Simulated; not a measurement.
## CaIn (Pm-3m): vibrational entropy S against temperature, fitted and tested on a withheld row

System: CaIn (Pm-3m), 1 Ca and 1 In in the cell. Cell as run: a = 3.792, b = 3.792, c = 3.792 Å, angles 90.0, 90.0, 90.0°, 2 atoms. From the study “CaIn (Pm-3m): phonons and vibrational spectra”.

Method: DFT PBEsol, scalar-relativistic, plane waves, PAW; PAW set soft_1. Settings shared by all rows: cutoff 420 eV, 12×12×12 k-mesh, 4×4×4 q-mesh, Methfessel-Paxton occupations, smearing width 0.2 eV, PAW set soft 1. The phonon runs are without spin polarisation, although the cell has an odd electron count. These are harmonic frequencies at zero temperature: anharmonic shifts, linewidths and thermal expansion are left out.

Harmonic thermodynamic functions per atom, from the density of states. Interpolated from a 4×4×4 q mesh.

Results; the value marked ? is withheld:

```
temperature (K)  vibrational entropy S (J/mol-atom/K)
              0                                  0.00
             50                                  7.86
            100                                 18.84
            200                                 33.88
            300                                 43.54
            400                                 50.54
            500                                 56.03
            600                                 60.54
            700                                     ?
            800                                 67.67
            900                                 70.60
           1000                                 73.22
```

Q: What vibrational entropy S should the row at temperature = 700 K hold? Fit a suitable law to the other rows.

**Law.** At high temperature the harmonic entropy is S = 3R [ln(T/θ₀) + 1] + b/T², with kθ₀ the geometric mean of ħω, so S − 3R ln T is a straight line in 1/T² (3R = 24.943 J/(mol K), T in K). Only rows from 300 K up are used. In symbols, S − 3R ln T = c0 + c1 (10⁴/T²), with vibrational entropy S in J/mol-atom/K.

**Fit.** Least squares on 7 rows: the means are 0.0399084 for 10⁴/T² and -98.9812 for S − 3R ln T; the sums about the means are Sxx = 0.00797109 and Sxy = 0.0276202. So c1 = Sxy/Sxx = 3.465 and c0 = -98.9812 − c1 × 0.0399084 = -99.1195.

```
temperature (K)    10⁴/T²  S − 3R ln T  computed     fit  computed − fit
            300   0.11111     -98.7317     43.54  43.537           0.003
            400    0.0625     -98.9075     50.54  50.545          -0.005
            500      0.04     -98.9835     56.03  56.033          -0.003
            600  0.027778     -99.0212     60.54  60.538           0.002
            800  0.015625     -99.0669     67.67  67.672          -0.002
            900  0.012346     -99.0749     70.60  70.598           0.002
           1000      0.01     -99.0829     73.22  73.218           0.002
```

The intercept is 3R (1 − ln θ₀), so θ₀ = exp(1 − c0/3R) = 145 K, or 100 cm⁻¹.

**Prediction.** At temperature = 700 K, 10⁴/T² = 0.020408, the fit gives S − 3R ln T = -99.0488, so the law predicts 64.357 J/mol-atom/K. The computed value is 64.36 J/mol-atom/K, within one unit of its last digit of the prediction. The row lies between fitted rows, so this is an interpolation.

Measured cost: 5 min on 4 threads of Arm Neoverse V2, shared host (DFPT phonons, PBEsol, CaIn, 2 atoms, k-mesh 12×12×12, cutoff 420 eV, q-mesh 4×4×4).

[Logs are printed without paths, hosts, clocks, repeated set-up lines and the standing remarks that a program may print on its own settings, such as how far it seeks lower states.]

[Hosts, paths, dates, database ids (printed as entryN), source tags and the programs' standing remarks are cut or masked in the printed files.]
